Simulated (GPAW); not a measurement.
```
! title: Dielectric function and optical constants of BN
! method: DFT, LDA, plane-wave PAW (GPAW data sets), scalar-relativistic, RPA, optical limit (and 1 further level or step)
! program: GPAW 26.7.0
! settings of one run: response mesh 15×15×7, line width 0.15 eV, local field cutoff 50 eV, cutoff 500 eV, RPA kernel
! cost: 2 runs, 79 s in all on 1 thread of Arm Neoverse V1, shared host (the runs of this entry)
! notes: The database entry behind the starting cell has ideal inner coordinates that were not refined. Excitons and phonon-assisted transitions are missing; LDA gaps are as a rule too small, which pulls the onset down and ε∞ up. Distinct maxima of Im ε, read by a parabola through the highest points, lie at 11.48 eV (12) and 13.62 eV (8.0) for E ∥ x.
! electronic dielectric constant ε∞, mean over x, y and z (by symmetry where fewer were run) (RPA): 4.58
! main peak of Im epsilon, first axis: 11.5 eV
CELL_PARAMETERS angstrom
2.53600 0.00000 0.00000
-1.26800 2.19624 0.00000
0.00000 0.00000 4.19900
ATOMIC_POSITIONS crystal
N 0.33333 0.66667 0.87500
N 0.66667 0.33333 0.37500
B 0.33333 0.66667 0.50000
B 0.66667 0.33333 0.00000
```

[Machine, clock and banner lines and Python warnings are left out of the logs.]

[Logs are printed without paths, hosts, clocks, repeated set-up lines and the standing remarks that a program may print on its own settings, such as how far it seeks lower states.]

[Hosts, paths, dates, database ids (printed as entryN), source tags and the programs' standing remarks are cut or masked in the printed files.]
